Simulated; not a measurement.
# H_N in AlGaN2 (P3m1), charge −1, part 2 of 2

Aim: the structure, spin and electronic states of H_N in AlGaN2 (P3m1) with charge −1. The model is a cell of 72 host atoms with 1 N taken out and 1 H put in.

Plane-wave PAW DFT, PBEsol; relaxation and single points of a defect supercell at fixed charge in a uniform background.

So far: Set-up; Relaxation, PBEsol.

**2. Relaxation, PBEsol (continued)**

Level of this step: plane-wave PAW DFT, PBEsol; relaxation of all atoms of a defect supercell at fixed charge in a uniform background.

Relaxation path:

```tsv
step	energy less that of the first step (eV)	largest force component (eV/Å)
1	0.0000	1.8599
2	-1.4543	1.2853
3	-2.3643	1.1610
4	-2.7220	1.1135
5	-3.0009	0.7260
6	-3.1556	0.1883
7	-3.1902	0.1285
8	-3.2058	0.1212
9	-3.2532	0.2478
10	-3.3071	0.3261
11	-3.3616	0.2418
12	-3.4103	0.2381
13	-3.4416	0.2666
14	-3.4637	0.2882
15	-3.4841	0.0564
16	-3.4841	0.0574
17	-3.4858	0.0295
18	-3.4861	0.0074
```

The atoms that moved most (Å, from the sites as typed, ahead of the random displacement, the mean shift of all atoms taken out):

```tsv
atom	dx	dy	dz	length
H39	1.238	0.709	-0.928	1.702
Ga38	-0.041	0.074	-0.160	0.181
Al17	-0.080	-0.062	0.025	0.105
N71	0.015	0.070	0.065	0.097
Al65	0.069	-0.029	0.061	0.096
Al33	0.078	-0.050	0.020	0.095
N72	-0.024	0.048	0.072	0.090
N60	0.000	-0.064	-0.056	0.085
```

The largest force component ends at 0.0074 eV/Å, within the tolerance of 0.02 eV/Å. The energy fell by 3.49 eV, counted from the randomly displaced start.

Neighbours of H39 at the end:

```tsv
atom	distance (Å)
Al65	1.644
Al57	1.658
Al17	2.140
N68	2.292
N63	2.303
N71	2.337
N60	2.346
Ga34	2.602
N20	2.651
```

**3. Single point on the relaxed structure**

The relaxed structure is kept and the sampling changed to a 2×2×2 shifted mesh. This run also reports how far each state near the gap is spread, and the spin density at the nuclei.

The sampling is now a 2×2×2 shifted mesh.

Contents of qm1_M1.point/input.yaml:

```yaml
crystal:
  checkpoint: "../qm1_M1.relax.run"
  host: checkpoint
total_charge: -1
basis:
  ecutwfc: 420
  xc_grid: 2
hamiltonian:
  xc: pbesol
kpoints:
  mp_grid: { grid: [2, 2, 2], shift: [0.5, 0.5, 0.5] }
magnetization:
  spin_polarized: true
  initial_magnetization: 1
  spin_locking: { lock_magnetization: hard }
scf:
  occupations: { method: fermi_dirac, width: 0.01 }
  max_iter: 60
output:
  forces: true
  eigenvalues: true
  charged_corrections:
    epsilon: [5.11, 5.11, 5.28]
    static_epsilon: [9.11, 9.11, 10.27]
    defect_position: [0.555556, 0.444444, 0.55628]
  eigenstates: { localisation: true }
  populations: true
  efg: {}
checkpoint:
  read: "../qm1_M1.relax.run"
  write: "../qm1_M1.point.run"
  compress: false
  write_wavefunctions: false
  write_every: 100000
```

Launch:

```console
> dft run input.yaml --threads 4 --pin off --max-ram 7536MiB --backend cpu --events-out ev --progress --plain --runs-dir out
```

Numbers of over 12 decimals in the logs are rounded to 6 here.

Output:

```text
[...]
crystal.checkpoint: the structure is that of <dir>, a `relax` run, at its step 18: its result, under pbesol at a charge of -1 e; 72 atoms read, 0 with a starting moment; crystal.structure_sha256 for this input is
[...]
Crystal: 72 atoms, lattice volume = 786.622 Å³
Basis set: ecut = 420 eV, 15335 PW (Γ), exchange–correlation on 128×128×144 points (8 copies of the dense FFT grid, shifted against one another)
Bands: 305, of which v1, the nominal top of the filled ones, is band 233 counted from 1 (232 counted from 0)
Symmetry: 1 space group operations
[...]
k-points: 4 of 8 (time reversal used)
[...]
Stability of the state it starts from, as read at its close in the collinear treatment: not read negative (Ritz values of 1 − χ₀K, real part plus size of imaginary part, from 1.1 to 1.5, by its mixing steps under no symmetry); [...]
Starting moments: Σ|m| = 1 μB on 72 of 72 sites; this step starts from the density that it was given
[...]
iter 1 solved again at ethr=7.34e-6 eV; its pass at ethr=3.10e-3 eV (dr2=3.41e-2 eV) is discarded
[...]
SCF iter   9: F=-90138.649467 eV  HF=-90138.649467 eV  |F-HF|=3.49e-9  |Δ(HF+E_count)|=   6.23e-9  Δρ=3.69e-7 (↑3.69e-7 ↓3.58e-7)  dr2=4.41e-9  dr2_m=1.43e-11  M=1.000 μB ∫|m|=1.067 μB  ethr=2.91e-12  ⟨swp⟩=3.0  Hψ=4490  notcnv=0
SCF 1 converged in 9 iterations: F = -90138.649467 eV  dr2 = 4.41e-9
[...]
SCF converged after 9 iterations
[...]
Magnetization: 1.0000 μB (233.0000 up, 232.0000 down)
Absolute magnetization: 1.0636 μB (∫|ρ↑−ρ↓|, with the PAW one-centre terms)
[...]
Per-site moments (μB) at R_I (Å): [(0.00234257, 0.767604), (0.000902534, 0.795739), (0.00226181, 0.785907), [... 69 left out ...]
Free energy (F): -90138.649467 eV
[...]
Internal energy: -90138.649467 eV  (E = F + TS)
E sigma→0 (E₀):  -90138.649467 eV
Fermi energy:    11.395414 (↑ 11.441557, ↓ 10.408425) eV
[...]
--- Forces (eV/Å), atoms counted from 1 ---
  atom   1  Al    -0.03991296    -0.01173311    -0.04699113
  atom   2  Ga     0.00085089     0.01288095     0.00267029
  [... 12 atoms left out ...]
  atom  15  N     -0.03965437     0.01225780    -0.03218658
  [... 17 atoms left out ...]
  atom  33  Al    -0.03684148     0.05425536    -0.07139880
  atom  34  Ga    -0.01008772    -0.01063477     0.03267020
  [... 1 atom left out ...]
  atom  36  N     -0.00989183    -0.04052789    -0.01376184
  [... 1 atom left out ...]
  atom  38  Ga     0.01324888    -0.01546529     0.07566982
  atom  39  H      0.05602818    -0.03186949    -0.05109546
  [... 7 atoms left out ...]
  atom  47  N     -0.04225159     0.02890572    -0.01143007
  [... 9 atoms left out ...]
  atom  57  Al     0.06477068     0.03927888    -0.03275596
  [... 7 atoms left out ...]
  atom  65  Al    -0.01463508    -0.01110048    -0.07119272
  [... 2 atoms left out ...]
  atom  68  N     -0.00412214     0.01031348    -0.00186738
  [... 4 atoms left out ...]
  max |Σ_I F_I| component: 8.63e-5 eV/Å
--- PAW observables at the nuclei: V_zz in 10²¹ V/m², potentials from the cell's mean, atoms counted from 1 ---
  [... 28 lines on atoms farther from the defect left out ...]
  atom  15  N  V_zz =    +1.447485   η = 0.4910   by run symmetry: allowed
            electrostatic potential = -516.974095 V   contact ρ = 1403.259616 e/Å³   contact ρ_s (e/Å³): all electrons -0.010173, valence -0.010838
  [... 34 lines on atoms farther from the defect left out ...]
  atom  33  Al V_zz =    +1.380501   η = 0.3247   by run symmetry: allowed
[...]
atom  34  Ga V_zz =    +1.606065   η = 0.7939   by run symmetry: allowed
[...]
atom  36  N  V_zz =    -1.439083   η = 0.1979   by run symmetry: allowed
[...]
atom  38  Ga V_zz =    -4.227991   η = 0.5989   by run symmetry: allowed
[...]
atom  39  H  V_zz =    +1.356968   η = 0.2798   by run symmetry: allowed
[...]
atom  47  N  V_zz =    +1.267743   η = 0.7834   by run symmetry: allowed
[...]
atom  57  Al V_zz =    +3.047030   η = 0.5674   by run symmetry: allowed
[...]
atom  65  Al V_zz =    +3.442743   η = 0.5547   by run symmetry: allowed
[...]
atom  68  N  V_zz =    -1.361226   η = 0.5169   by run symmetry: allowed
[...]
F Makov-Payne    = n/a  (the rows are of the electrons' constant alone; dft place-levels tells what screens the charge)
[...]
--- Band table (eV; the first three rows and the last of 8) ---
[...]
[... further k-points left out ...]
--- Löwdin populations: 72 sites ---
  site symbol       q [e]    m [muB]
     0     Al      1.9196     0.0081
     1     Ga     12.2828     0.0039
  [... 12 atoms left out ...]
    14      N      5.9189    -0.0019
  [... 17 atoms left out ...]
    32     Al      2.2163     0.2108
    33     Ga     12.2909     0.0086
  [... 1 atom left out ...]
    35      N      5.7893     0.0432
  [... 1 atom left out ...]
    37     Ga     12.6709     0.1511
    38      H      1.2350     0.0004
  [... 7 atoms left out ...]
    46      N      5.9164     0.0059
  [... 9 atoms left out ...]
    56     Al      2.1303     0.1475
  [... 7 atoms left out ...]
    64     Al      2.0974     0.0671
  [... 2 atoms left out ...]
    67      N      5.7808     0.0039
  [... 4 atoms left out ...]
  spilling = 0.003975 (of n_electrons = 465.000000)
```

Run time: 2.9 min. Hardware: 4 threads of Arm Neoverse V2, shared host; peak memory 4.8 GiB.

Under PBEsol at a 2×2×2 shifted mesh the largest force component on this structure is 0.08 eV/Å.

States next to the filling edge at the first k-point, on the run's own zero (eigenstates.tsv). The participation number counts the atoms that a state is spread over, of 72; bands count from 0.

```tsv
spin	band	energy (eV)	occupation	participation	largest share on	share
down	226	7.791	1.00	39.7	N35	0.05
down	227	7.855	1.00	34.3	N12	0.06
down	228	7.878	1.00	41.8	N52	0.05
down	229	7.994	1.00	44.8	N63	0.04
down	230	8.067	1.00	33.3	N72	0.06
down	231	9.123	1.00	12.0	H39	0.18
down	232	11.630	0.00	14.6	Al33	0.16
down	233	12.035	0.00	14.6	Al65	0.16
down	234	12.648	0.00	63.1	N40	0.03
down	235	12.807	0.00	48.1	Al33	0.06
down	236	13.043	0.00	65.0	Al13	0.03
up	227	7.837	1.00	34.8	N12	0.06
up	228	7.858	1.00	43.7	N44	0.04
up	229	7.965	1.00	46.2	N72	0.04
up	230	8.055	1.00	33.5	N40	0.06
up	231	8.975	1.00	12.4	H39	0.20
up	232	11.017	1.00	12.6	Al33	0.16
up	233	11.904	0.00	14.5	Al65	0.15
up	234	12.597	0.00	59.5	N40	0.04
up	235	12.729	0.00	46.4	Al33	0.06
up	236	13.010	0.00	65.9	Al13	0.03
up	237	13.181	0.00	59.4	Al29	0.03
```

Under PBEsol at the first k-point of a 2×2×2 shifted mesh, the highest filled state is spin up, spread over 13 of 72 atoms, and the lowest empty one, 0.61 eV above it, is spin down, spread over 15 of 72 atoms.

Valence electrons by atom (Löwdin), nearest atoms first, with the excess over far atoms of the same element, which can also hold differences between inequivalent host sites (the log counts sites from 0):

```tsv
atom	distance from the centre (Å)	electrons	excess
H39	1.70	1.235	-
Ga38	1.80	12.671	0.390
Al65	1.86	2.097	0.175
Al33	1.86	2.216	0.294
Al57	1.87	2.130	0.208
N68	3.05	5.781	-0.092
N36	3.09	5.789	-0.084
Ga34	3.09	12.291	0.010
```

The largest moments in the atoms' spheres: N72 0.05, Ga38 0.04, N36 0.03, Al33 0.03, N7 0.02, N60 0.02 μB.

Contact couplings A = (2/3) μ0 ge μB gN μN ρs / (2S h), for each element's most abundant magnetic isotope:

```tsv
atom	isotope	distance from the centre (Å)	contact spin density (e/Å³)	A (MHz)
Ga38	69Ga	1.80	6.65	1060.2
Al33	27Al	1.86	1.53	264.8
Al57	27Al	1.87	0.758	130.9
Ga10	69Ga	4.45	0.439	69.9
Al65	27Al	1.86	0.379	65.4
Ga58	69Ga	4.42	0.385	61.4
N36	14N	3.09	0.678	32.5
N72	14N	3.28	0.668	32.0
Al1	27Al	4.84	0.132	22.7
Ga66	69Ga	4.39	0.130	20.7
```

From the caveats of place-levels on the PBEsol run of this state at a 2×2×2 shifted mesh, each cut to its opening words:

- charge −1 (1 μB): it parts from the run at its places by a charge that spreads by about 1.4 Å along one vector (1.4 Å or more is wide), by its potential at epsilon [5.11, 5.11, [...]
- charge −1 (1 μB): a band-filling correction moves a carrier to the host's band edge, which changes its energy by -0.134 eV
- charge −1 (1 μB): its displacements don't fall off away from the defect: farther atoms stand 0.017 Å off the host's places

**4. Outcome**

| Property | Result |
| --- | --- |
| charge | −1 |
| total moment | 1.00 μB, locked in the input |
| energy gained in the first finished relaxation of this state as set up | 3.49 eV, from the randomly displaced start |
| largest displacement from the ideal sites | 1.70 Å |
| neighbours of H39 | Al 1.64, Al 1.66, Al 2.14, N 2.29, N 2.30, N 2.34, N 2.35 Å |
| move of H39 off its site | 1.70 Å |
| highest filled state at the first k-point | spin up, spread over 13 of 72 atoms |
| lowest empty state at the first k-point | 0.61 eV above it, spin down, spread over 15 of 72 atoms |

At charge −1 the cell relaxes by 3.49 eV from its start (a figure that depends in part on that start) in its first finished relaxation; after the last one (PBEsol) atoms stand up to 1.70 Å from the ideal sites; at the first k-point the highest filled state is spread over 13 of 72 atoms and the lowest empty one lies 0.61 eV above it. place-levels (PBEsol) holds charge −1 at 1 μB, and puts (0/−1) at 3.18 eV (with band filling) above the valence top, with a gap of 2.82 eV. The energy fell by 3.486 eV from the randomly displaced start; against the sites as typed, H39 ends farthest off, by 1.70 Å, once the mean shift is taken out. H39 ends 1.70 Å from where it was put, so the defect's name tells the start alone. Against a neutral run at the same places, place-levels reads the difference in charge as narrow (1.42 Å where it is widest against the cell, wide from 1.42 Å); the carrier so read can be that of either run. Under PBEsol at a 2×2×2 shifted mesh, the place-levels run that reads this state adds a band-filling term of -0.13 eV, which it does where it finds carriers beyond a band edge of the host. What this leaves open: PBEsol makes the gap too small and tends to spread out bound carriers.

[Logs are printed without paths, hosts, clocks, repeated set-up lines and the standing remarks that a program may print on its own settings, such as how far it seeks lower states.]

[Hosts, paths, dates, database ids (printed as entryN), source tags and the programs' standing remarks are cut or masked in the printed files.]

[A defect's name tells the site on which it was built; relaxed atoms can leave that site.]

[For some hosts the program warned that the k-mesh of the response run may be too coarse for force constants and the static dielectric constant; such warnings are not shown here.]
